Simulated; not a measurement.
# Phonons of LiAu (Pm-3m) against volume

Wanted: mode Grüneisen parameters of LiAu (Pm-3m).

Program: an electronic-structure code. Level of theory: DFT PBEsol, scalar-relativistic, plane waves, PAW; PAW set soft_1. Results are calculated unless marked as measured.

## Step 1: The starting structure

It takes space group Pm-3m (No. 221, cubic). The conventional cell has a = 3.058 Å, b = 3.058 Å, c = 3.058 Å, α = 90.00°, β = 90.00°, γ = 90.00°. Li has 8 Au at 2.65 Å nearest. Nearest to Au lie 8 Li at 2.65 Å. Farther neighbours are not listed.

## Step 2: Phonons on a q mesh

The cell comes from relaxations at this level that are not shown. Stability and thermal properties need the whole zone. Linear response on a 4×4×4 q mesh gives force constants as far as a supercell of that size would.

File input.yaml:

```yaml
crystal:
  lattice:
    - [3.0579341587, 0.0, 0.0]
    - [0.0, 3.0579341587, 0.0]
    - [0.0, 0.0, 3.0579341587]
  atoms:
    - { symbol: Li, position: [0.0, 0.0, 0.0] }
    - { symbol: Au, position: [0.5, 0.5, 0.5] }
kpoints:
  mp_grid: { grid: [16, 16, 16] }
hamiltonian:
  xc: pbesol
  pseudopotentials: { kind: paw, paw: { folder: soft_1 }, xc_functional: pbe }
scf:
  occupations: { method: methfessel_paxton, width: 0.2 }
output:
  eigenvalues: true
phonons:
  method: dfpt
  qmesh: [4, 4, 4]
  temperatures: { t_max: 1000, t_step: 50 }
  qpath:
    path:
      - [[0.0, 0.0, 0.0], [0.0, 0.5, 0.0], [0.5, 0.5, 0.0], [0.0, 0.0, 0.0], [0.5, 0.5, 0.5], [0.0, 0.5, 0.0]]
      - [[0.5, 0.5, 0.5], [0.5, 0.5, 0.0]]
    npoints: 10
```

Launch:

```
dft run input.yaml --threads 4 --pin off --max-ram 10240MiB --backend cpu --events-out ev --progress --plain --runs-dir out
```

Numbers of over 12 decimals in the logs are rounded to 6 here.

The log of the run:

```text
Engine: dft, x86_64-unknown-linux-gnu
Pseudopotentials: kind: paw
Pseudopotential: Li, paw, valence charge 3, recommended cutoff 420 eV (normal), soft_1/Li.paw
Pseudopotential: Au, paw, valence charge 19, recommended cutoff 420 eV (normal), soft_1/Au.paw
Functional definition: PBEsol
  exchange = pbesol_x
  correlation = pbesol_c
Crystal: 2 atoms, lattice volume = 28.595 Å³
Basis set: ecut = 420 eV, 587 PW (Γ), exchange–correlation on 48×48×48 points (8 copies of the dense FFT grid, shifted against one another)
Bands: 15, of which v1, the nominal top of the filled ones, is band 11 counted from 1 (10 counted from 0)
Symmetry: 48 space group operations
k-points: 165 of 4096
Non-local potential: Li, projectors of the file, l = 0: 3, l = 1: 2, l = 2: 1
Non-local potential: Au, projectors of the file, l = 0: 3, l = 1: 2, l = 2: 2, l = 3: 1
PAW form: soft (Blöchl's): semilocal exchange-correlation on the pseudo side does not see the compensation charge
PAW frozen core: Au, regenerated for the run's functional, and the local potential with it (the file was generated under x = pbe(κ = 0.804, μ = 0.219515), c = pbe(β = 0.066725))
PAW one-centre angular grid: Li, 110 points (default); XC on 64 Gauss nodes
PAW one-centre angular grid: Au, 590 points (default); XC on 64 Gauss nodes
Initial density: superposition of atomic densities (chi_scale 0.1, normalization cell, long waves kept (reshape's long-wave potential 0.00 eV rms))
Initial wavefunctions: pseudopotential atomic-orbital guess
Functional: x = pbesol(κ = 0.804, μ = 0.123457), c = pbesol(β = 0.046)
SCF iter   1: F=—  HF=-13214.237964 eV  |F-HF|=—  |Δ(HF+E_count)|=         —  Δρ=1.16e-1  dr2=5.56e0  ethr=3.10e-3  ⟨swp⟩=4.6  Hψ=10909  notcnv=0
preconditioner: auto → none  [metal: Δε(μ)=0.043 eV  Ē_g=10.223 eV  σ=0.200 eV  W_gap=0.18  n_scr=6 (ndim 8)  ℏωp=24.1 eV  f_vac=0.000  D(μ)=0.56/eV (n_scr^D=0)  sad-step TF]
SCF iter   2: F=—  HF=-13213.526354 eV  |F-HF|=—  |Δ(HF+E_count)|=   7.12e-1  S|Δr|=    0.00e0  Δρ=7.61e-2  dr2=2.58e0  ethr=3.10e-3  ⟨swp⟩=2.0  Hψ=4407  notcnv=0  defer=11
SCF iter   3: F=—  HF=-13212.855272 eV  |F-HF|=—  |Δ(HF+E_count)|=   6.71e-1  S|Δr|=    0.00e0  Δρ=1.16e-2  dr2=6.99e-2  ethr=3.10e-3  ⟨swp⟩=2.6  Hψ=4251  notcnv=0  defer=11
SCF iter   4: F=—  HF=-13212.839724 eV  |F-HF|=—  |Δ(HF+E_count)|=   1.55e-2  S|Δr|=    0.00e0  Δρ=1.69e-3  dr2=8.47e-4  ethr=3.18e-4  ⟨swp⟩=1.5  Hψ=4030  notcnv=0  defer=10
SCF iter   5: F=—  HF=-13212.839570 eV  |F-HF|=—  |Δ(HF+E_count)|=   1.53e-4  S|Δr|=    0.00e0  Δρ=3.38e-4  dr2=4.97e-5  ethr=3.85e-6  ⟨swp⟩=2.3  Hψ=3427  notcnv=0  defer=10
SCF iter   6: F=—  HF=-13212.839555 eV  |F-HF|=—  |Δ(HF+E_count)|=   1.53e-5  S|Δr|=    0.00e0  Δρ=5.13e-5  dr2=1.03e-6  ethr=2.26e-7  ⟨swp⟩=2.2  Hψ=3216  notcnv=0  defer=10
SCF iter   7: F=—  HF=-13212.839551 eV  |F-HF|=—  |Δ(HF+E_count)|=   3.63e-6  S|Δr|=    0.00e0  Δρ=3.92e-6  dr2=3.88e-9  ethr=4.70e-9  ⟨swp⟩=2.0  Hψ=3386  notcnv=0  defer=10
SCF iter   8: F=-13212.839551 eV  HF=-13212.839551 eV  |F-HF|=1.09e-11  |Δ(HF+E_count)|=   1.33e-9  S|Δr|=    0.00e0  Δρ=1.92e-7  dr2=8.66e-12  ethr=1.00e-12  ⟨swp⟩=5.0  Hψ=13809  notcnv=0
SCF 1 converged in 8 iterations: F = -13212.839551 eV  dr2 = 8.66e-12
  greatest PAW one-centre occupation: 1.000 electrons in one spin orbital (limit 2), on the Au atom at site 1 (counted from 0), in its partial waves of l = 0
Initial density: read from a saved state, or passed on in memory by an earlier SCF of this step, an earlier step, the calling program or the single point that the run made first
iter 1 solved again at ethr=6.16e-9 eV; its pass at ethr=3.10e-3 eV (dr2=1.36e-6 eV) is discarded
SCF iter   1: F=—  HF=-13212.839552 eV  |F-HF|=—  |Δ(HF+E_count)|=         —  Δρ=2.19e-7  dr2=4.65e-12  ethr=6.16e-9  ⟨swp⟩=3.6  Hψ=18442  notcnv=0
eigensolver tolerance schedule: the retry pair's looser diagonalisation over-reported the residual by 291523.08 of it (diagonalisation noise at 1.38 of the residual, at the tolerance the schedule requests for it); recorded, not acted on — ethr = c·dr2/N_el stays at c = 1.0e-1
preconditioner: auto → none  [metal: Δε(μ)=0.077 eV  Ē_g=11.431 eV  σ=0.200 eV  W_gap=0.31  n_scr=6 (ndim 8)  ℏωp=24.1 eV  f_vac=0.000  D(μ)=0.56/eV (n_scr^D=0)]
SCF iter   2: F=—  HF=-13212.839551 eV  |F-HF|=—  |Δ(HF+E_count)|=   7.82e-8  S|Δr|=    0.00e0  Δρ=1.98e-7  dr2=1.21e-11  ethr=1.00e-12  ⟨swp⟩=5.8  Hψ=9893  notcnv=0
SCF iter   3: F=-13212.839551 eV  HF=-13212.839551 eV  |F-HF|=1.82e-12  |Δ(HF+E_count)|=  6.37e-11  S|Δr|=    0.00e0  Δρ=5.39e-8  dr2=3.64e-13  ethr=1.00e-12  ⟨swp⟩=1.0  Hψ=5615  notcnv=0
SCF 2 converged in 3 iterations: F = -13212.839551 eV  dr2 = 3.64e-13
phonons: the bands overlap, so this run is a metal and interpolates without the dipole-dipole term. If the crystal is really an insulator or semiconductor, its LO-TO splitting is missing
NSCF: frozen V_eff on 165 k-points
NSCF: frozen V_eff on 405 k-points
DFPT response loops at q = (0, 0, 0) (fractional): preconditioner auto → Kerker (q_TF=auto, 2.612 Å⁻¹) (partly filled bands, converged f_vac=0.000); β = 1.00, the filter's whole step (`scf.mixing.beta` (0.50) is not read by the response loops under this deck's `scf.mixing.preconditioner`; to damp them name `kerker` or `kerker_dos`, under which they read `scf.mixing.beta`, and type it under 1.00, their step now; both keys bind the ground state too); Broyden in place of MSR1
NSCF: frozen V_eff on 2592 k-points
DFPT response loops at q = (0, 0, 0.25) (fractional): mixed as the last ones told, above
NSCF: frozen V_eff on 1458 k-points
DFPT response loops at q = (0, 0, -0.5) (fractional): mixed as the last ones told, above
NSCF: frozen V_eff on 4608 k-points
DFPT response loops at q = (0, 0.25, 0.25) (fractional): mixed as the last ones told, above
NSCF: frozen V_eff on 2592 k-points
DFPT response loops at q = (0, 0.25, -0.5) (fractional): mixed as the last ones told, above
NSCF: frozen V_eff on 1458 k-points
DFPT response loops at q = (0, -0.5, -0.5) (fractional): mixed as the last ones told, above
NSCF: frozen V_eff on 4352 k-points
DFPT response loops at q = (0.25, 0.25, 0.25) (fractional): mixed as the last ones told, above
NSCF: frozen V_eff on 4608 k-points
DFPT response loops at q = (0.25, 0.25, -0.5) (fractional): mixed as the last ones told, above
NSCF: frozen V_eff on 2592 k-points
DFPT response loops at q = (0.25, -0.5, -0.5) (fractional): mixed as the last ones told, above
NSCF: frozen V_eff on 810 k-points
DFPT response loops at q = (-0.5, -0.5, -0.5) (fractional): mixed as the last ones told, above
SCF converged after 8 iterations
Stability not checked: this state was not tested for a lower state beside it, because cold or Methfessel-Paxton smearing, or corrected tetrahedra, fill the levels in a way that the test cannot read (fill_not_monotonic; see scf.lower_state_search)
Free energy (F): -13212.839551 eV
Harris-Foulkes:  -13212.839551 eV  (|F-HF|=1.09e-11)
Internal energy: -13212.838665 eV  (E = F + TS)
E sigma→0 (E₀):  -13212.839330 eV
Entropy (-TS):   -0.000887 eV (-0.443 meV/atom)
Fermi energy:    13.218617 eV
--- Per-component energies (eV) ---
  E_band       = -400.621234
  E_kinetic    = 595.964186
  E_local      = -2343.947004  (includes V_loc(G=0)·N_el)
  E_nonlocal   = 80.805125
  E_hartree    = 977.535284
  E_xc         = -223.705162
  E_vxc        = -273.518932  (∫ρ·V_xc dr)
  E_paw        = -9612.829244  (= ΣΔE_a)
  E_vpaw       = -414.997194  (= ΣTr[D̂ρ^β])
  E_aug_tail   = 0.001857  (compensation charges beyond the density's cutoff)
  E_ewald      = -2686.973234
  E_core_change = 0.309527  (= ΣΔE_core)
  E_smearing   = -0.000887  (= −TS)
  E_closure    = 0.000000  (closes the sum)
  Σ components = -13212.839551   (vs F -13212.839551, Δ=0.00e0)
--- Band table (eV; the first three rows and the last of 165) ---
  k-point 0: bands = [... 7 lower, 7.6879, 10.1502, 10.1502, 10.1502, 20.3623, 20.3623, 20.3623, 26.9807]
  k-point 1: bands = [... 7 lower, 7.7291, 10.1073, 10.1073, 10.1537, 20.0072, 20.4793, 20.4793, 26.8804]
  k-point 2: bands = [... 7 lower, 7.8606, 9.9882, 9.9882, 10.1636, 19.1246, 20.8202, 20.8202, 26.6026]
  k-point 164: bands = [... 7 lower, 7.6872, 11.0217, 11.0217, 17.6871, 17.6871, 17.6871, 18.8505, 21.4444]
--- Phonons (Γ-DFPT): 2 representative perturbations + reference (Σ response iterations 7) ---
  ASR residual: 1.825e-4 → 0.000e0 eV/Å²; symmetrization residual: 8.843e-8 eV/Å²
  ASR residual per site (eV/Å²): 2.10e-5 1.82e-4
  Γ frequencies (cm⁻¹): 0.00 0.00 0.00 357.98 357.98 357.98
--- Phonons (arbitrary-q DFPT): 10 irreducible q on the 4×4×4 mesh ---
  q = [0.0000, 0.0000, 0.0000] (star 1, of the zone-centre solve; hermiticity 5.60e-8, symmetrization 6.32e-12): -0.00 0.00 0.00 357.98 357.98 357.98
  q = [0.0000, 0.0000, 0.2500] (star 6, 4 solved perturbations in 4032 linear systems a pass and spin channel, the states on 1296 of 4096 k-point pairs; hermiticity 7.53e-8, symmetrization 2.96e-13): 50.77 50.77 60.02 357.96 357.96 388.61
  q = [0.0000, 0.0000, -0.5000] (star 3, 4 solved perturbations in 2268 linear systems a pass and spin channel, the states on 729 of 4096 k-point pairs; hermiticity 1.33e-13, symmetrization 3.59e-13): 74.50 74.50 88.55 359.20 359.20 429.72
  q = [0.0000, 0.2500, 0.2500] (star 12, 4 solved perturbations in 7056 linear systems a pass and spin channel, the states on 2304 of 4096 k-point pairs; hermiticity 8.44e-8, symmetrization 2.35e-13): 25.21 64.25 75.13 353.20 369.21 390.84
  q = [0.0000, 0.2500, -0.5000] (star 12, 6 solved perturbations on 1296 of 4096 k-point pairs; hermiticity 6.59e-8, symmetrization 9.03e-14): 55.43 69.09 78.54 350.63 372.23 400.50
  q = [0.0000, -0.5000, -0.5000] (star 3, 4 solved perturbations in 2268 linear systems a pass and spin channel, the states on 729 of 4096 k-point pairs; hermiticity 4.78e-8, symmetrization 6.01e-13): 47.42 47.42 84.35 332.59 381.97 381.97
  q = [0.2500, 0.2500, 0.2500] (star 8, 2 solved perturbations on 2176 of 4096 k-point pairs; hermiticity 7.46e-8, symmetrization 7.26e-13): 56.23 56.23 74.30 375.87 377.67 377.67
  q = [0.2500, 0.2500, -0.5000] (star 12, 4 solved perturbations in 7056 linear systems a pass and spin channel, the states on 2304 of 4096 k-point pairs; hermiticity 1.18e-7, symmetrization 1.88e-13): 64.10 70.11 70.81 367.84 386.28 395.18
  q = [0.2500, -0.5000, -0.5000] (star 6, 4 solved perturbations in 4032 linear systems a pass and spin channel, the states on 1296 of 4096 k-point pairs; hermiticity 4.40e-11, symmetrization 8.96e-14): 70.57 70.57 74.65 381.38 399.04 399.04
  q = [-0.5000, -0.5000, -0.5000] (star 1, 2 solved perturbations on 405 of 4096 k-point pairs; hermiticity 3.96e-13, symmetrization 2.21e-12): 78.48 78.48 78.48 413.28 413.28 413.28
  sum rule: each row above includes the acoustic sum rule's correction from the zone centre's row sums; it moved no ω² by more than (0.91 cm⁻¹)²
  mesh force constants: q→R imaginary residual 3.20e-18; ASR residual 1.825e-4 → 0.000e0 eV/Å²; symmetrization residual 3.553e-15 eV/Å²
  interpolated dispersion: 62 rows × 6 modes
  density of states and harmonic sums: on the 20×20×20 q-mesh, interpolated from the force constants of a 4×4×4 supercell (no non-analytic term)
  largest difference from the sums on the solved wave vectors: F 1.32e-2 eV, S 1.70e-5 and C_V 3.75e-6 eV/K
  zero-point energy: 0.081950 eV/cell   skipped modes (ω ≤ 0): 5, of them read as no rigid motion or as one in doubt: 2 (3.000e-3 modes/cell left out, lowest -7.28 cm⁻¹)   left out of the sums: 5.62e-4 of the cell's modes: C_V's classical limit lies that fraction below 3 k_B per atom; for a crystal, a wire or a layer, F and S can be off by more, and a phonons.interpolated_qmesh denser along its periods is the remedy for the sampling
```

It took 5.1 min on 4 threads of Intel Xeon Platinum 8488C (Sapphire Rapids), shared host; peak memory 2.2 GiB; 19 min of CPU time.

Numbers from this step:

```
volume per atom                                         : 14.30 Å³
gap on the k-mesh                                       : 0 eV
sum-rule residual before enforcement                    : 1.82e-4 eV/Å²
lowest frequency on the path                            : -7.279 cm⁻¹
point group                                             : m-3m
highest frequency on the path or at a solved wavevector : 429.7 cm⁻¹
highest optical mode at the zone centre (no LO-TO term) : 358.0 cm⁻¹
lowest optical zone-centre mode                         : 358.0 cm⁻¹
lowest mode on the q mesh (acoustic modes at Γ apart)   : 25.21 cm⁻¹
```

Frequencies (cm⁻¹) solved at each irreducible wavevector; negative means imaginary. Frequencies by wavevector, by row:

```csv
q in reciprocal lattice units,star,mode 1,mode 2,mode 3,mode 4,mode 5,mode 6
0 0 0,1,0,0,0,358,358,358
0 0 0.25,6,50.8,50.8,60,358,358,388.6
0 0 -0.5,3,74.5,74.5,88.5,359.2,359.2,429.7
0 0.25 0.25,12,25.2,64.2,75.1,353.2,369.2,390.8
0 0.25 -0.5,12,55.4,69.1,78.5,350.6,372.2,400.5
0 -0.5 -0.5,3,47.4,47.4,84.3,332.6,382,382
0.25 0.25 0.25,8,56.2,56.2,74.3,375.9,377.7,377.7
0.25 0.25 -0.5,12,64.1,70.1,70.8,367.8,386.3,395.2
0.25 -0.5 -0.5,6,70.6,70.6,74.7,381.4,399,399
-0.5 -0.5 -0.5,1,78.5,78.5,78.5,413.3,413.3,413.3
```

Symmetry leaves 10 wavevectors to solve. The lowest mode among them, the acoustic zeros apart, lies at q = (0, 0.25, 0.25) and is real, 25.2 cm⁻¹. Between them the interpolated path dips to 7i cm⁻¹.

## Step 3: Relaxing at another volume, volume ratio 0.97

The volume is scaled by 0.97 and held; symmetry leaves nothing to relax, so this is a single point. The modes can then be followed against volume.

input.yaml, the sections that differ from step 2:

```yaml
crystal:
  lattice:
    - [3.0270438229, 0.0, 0.0]
    - [0.0, 3.0270438229, 0.0]
    - [0.0, 0.0, 3.0270438229]
  atoms:
    - { symbol: Li, position: [0.0, 0.0, 0.0] }
    - { symbol: Au, position: [0.5, 0.5, 0.5] }
output:
  forces: true
  stress: true
  eigenvalues: true
# kpoints, hamiltonian, scf: as in step 2
# phonons: removed
```

The log of the run:

```text
[...]
Crystal: 2 atoms, lattice volume = 27.737 Å³
Basis set: ecut = 420 eV, 515 PW (Γ), exchange–correlation on 48×48×48 points (8 copies of the dense FFT grid, shifted against one another)
Bands: 15, of which v1, the nominal top of the filled ones, is band 11 counted from 1 (10 counted from 0)
Symmetry: 48 space group operations
[...]
k-points: 165 of 4096
[...]
--- Band table (eV; the first three rows and the last of 165) ---
  k-point 0: bands = [... 7 lower, 8.0613, 10.6584, 10.6584, 10.6584, 20.9901, 20.9901, 20.9901, 27.7767]
  k-point 1: bands = [... 7 lower, 8.1044, 10.6128, 10.6128, 10.6621, 20.6367, 21.1111, 21.1111, 27.6645]
  k-point 2: bands = [... 7 lower, 8.2424, 10.4864, 10.4864, 10.6725, 19.7551, 21.4637, 21.4637, 27.3563]
  k-point 164: bands = [... 7 lower, 8.0607, 11.5731, 11.5731, 18.2928, 18.2928, 18.2928, 19.7046, 22.1727]
[key lines of the parts left out:]
SCF converged after 7 iterations
Free energy (F): -13212.833744 eV
Fermi energy:    13.765630 eV
P = ⅓ Tr σ = 2.2423 GPa (22.423 kbar)
```

The job ended after 0.85 s (4 threads; peak memory 0.4 GiB).

Numbers from this step:

| Property | Result |
| --- | --- |
| pressure | 2.242 GPa |
| volume per atom | 13.87 Å³ |

The run ends at a pressure of 2.24 GPa.

## Step 4: Phonons at the other volume, volume ratio 0.97

The phonons are repeated at this volume on the same k and q meshes.

input.yaml: that of step 3 with these lines changed.

```diff
@@ -16,4 +16,11 @@
 output:
-  forces: true
-  stress: true
   eigenvalues: true
+phonons:
+  method: dfpt
+  qmesh: [4, 4, 4]
+  temperatures: { t_max: 1000, t_step: 50 }
+  qpath:
+    path:
+      - [[0.0, 0.0, 0.0], [0.0, 0.5, 0.0], [0.5, 0.5, 0.0], [0.0, 0.0, 0.0], [0.5, 0.5, 0.5], [0.0, 0.5, 0.0]]
+      - [[0.5, 0.5, 0.5], [0.5, 0.5, 0.0]]
+    npoints: 10
```

The log of the run:

```text
[...]
Crystal: 2 atoms, lattice volume = 27.737 Å³
Basis set: ecut = 420 eV, 515 PW (Γ), exchange–correlation on 48×48×48 points (8 copies of the dense FFT grid, shifted against one another)
Bands: 15, of which v1, the nominal top of the filled ones, is band 11 counted from 1 (10 counted from 0)
Symmetry: 48 space group operations
k-points: 165 of 4096
[...]
SCF iter   1: F=—  HF=-13214.270532 eV  |F-HF|=—  |Δ(HF+E_count)|=         —  Δρ=1.20e-1  dr2=5.64e0  ethr=3.10e-3  ⟨swp⟩=4.6  Hψ=10925  notcnv=0
[...]
SCF iter   9: F=-13212.833744 eV  HF=-13212.833744 eV  |F-HF|=1.82e-12  |Δ(HF+E_count)|=  7.28e-12  S|Δr|=    0.00e0  Δρ=2.12e-8  dr2=9.02e-14  ethr=1.00e-12  ⟨swp⟩=5.8  Hψ=10541  notcnv=0
SCF 1 converged in 9 iterations: F = -13212.833744 eV  dr2 = 9.02e-14
[...]
SCF iter   3: F=-13212.833744 eV  HF=-13212.833744 eV  |F-HF|=3.64e-12  |Δ(HF+E_count)|=  8.73e-11  S|Δr|=    0.00e0  Δρ=8.85e-8  dr2=2.02e-12  ethr=1.00e-12  ⟨swp⟩=1.0  Hψ=5612  notcnv=0
SCF 2 converged in 3 iterations: F = -13212.833744 eV  dr2 = 2.02e-12
[...]
NSCF: frozen V_eff on 165 k-points
[...]
SCF converged after 9 iterations
[...]
Free energy (F): -13212.833744 eV
[...]
Internal energy: -13212.833167 eV  (E = F + TS)
E sigma→0 (E₀):  -13212.833600 eV
Entropy (-TS):   -0.000576 eV (-0.288 meV/atom)
Fermi energy:    13.765618 eV
[...]
--- Band table (eV; the first three rows and the last of 165) ---
  k-point 0: bands = [... 7 lower, 8.0613, 10.6584, 10.6584, 10.6584, 20.9901, 20.9901, 20.9901, 27.7767]
  k-point 1: bands = [... 7 lower, 8.1043, 10.6127, 10.6127, 10.6620, 20.6367, 21.1111, 21.1111, 27.6645]
  k-point 2: bands = [... 7 lower, 8.2424, 10.4864, 10.4864, 10.6725, 19.7551, 21.4637, 21.4637, 27.3563]
  k-point 164: bands = [... 7 lower, 8.0606, 11.5730, 11.5730, 18.2928, 18.2928, 18.2928, 19.7046, 22.1726]
[...]
ASR residual: 1.053e-5 → 0.000e0 eV/Å²; symmetrization residual: 1.989e-7 eV/Å²
  ASR residual per site (eV/Å²): 1.25e-6 1.05e-5
  Γ frequencies (cm⁻¹): 0.00 0.00 0.00 377.13 377.13 377.13
--- Phonons (arbitrary-q DFPT): 10 irreducible q on the 4×4×4 mesh ---
[...]
interpolated dispersion: 62 rows × 6 modes
[...]
```

It took 5.4 min on 4 threads; peak memory 2.3 GiB.

This step gave:

- sum-rule residual before enforcement: 1.05e-5 eV/Å²
- lowest frequency on the path: -3.885 cm⁻¹
- highest frequency on the path or at a solved wavevector: 447.9 cm⁻¹
- highest optical mode at the zone centre (no LO-TO term): 377.1 cm⁻¹
- lowest optical zone-centre mode: 377.1 cm⁻¹
- lowest mode on the q mesh (acoustic modes at Γ apart): 31.18 cm⁻¹

Frequencies (cm⁻¹) solved at each irreducible wavevector; negative means imaginary. Frequencies by wavevector, by row:

```csv
q in reciprocal lattice units,star,mode 1,mode 2,mode 3,mode 4,mode 5,mode 6
0 0 0,1,0,0,0,377.1,377.1,377.1
0 0 0.25,6,53,53,66.3,376.6,376.6,407.6
0 0 -0.5,3,78,78,97.2,377.1,377.1,447.9
0 0.25 0.25,12,31.2,66.8,81.5,371.5,388.5,408.8
0 0.25 -0.5,12,60.8,77.2,81.9,368.6,391,419.2
0 -0.5 -0.5,3,54.9,54.9,87.4,351,401.4,401.4
0.25 0.25 0.25,8,61.9,61.9,80.1,394.6,396.5,396.5
0.25 0.25 -0.5,12,69.1,77.5,78.1,386.8,404.3,414.5
0.25 -0.5 -0.5,6,78.6,78.6,80.7,399.7,417.8,417.8
-0.5 -0.5 -0.5,1,87.2,87.2,87.2,431.7,431.7,431.7
```

The highest optical mode at the zone centre (no LO-TO term) is 377.1 cm⁻¹, +19.1 cm⁻¹ against the base run.

(Continued in part 2 of 2.)

[Logs are printed without paths, hosts, clocks, repeated set-up lines and the standing remarks that a program may print on its own settings, such as how far it seeks lower states.]

[Hosts, paths, dates, database ids (printed as entryN), source tags and the programs' standing remarks are cut or masked in the printed files.]
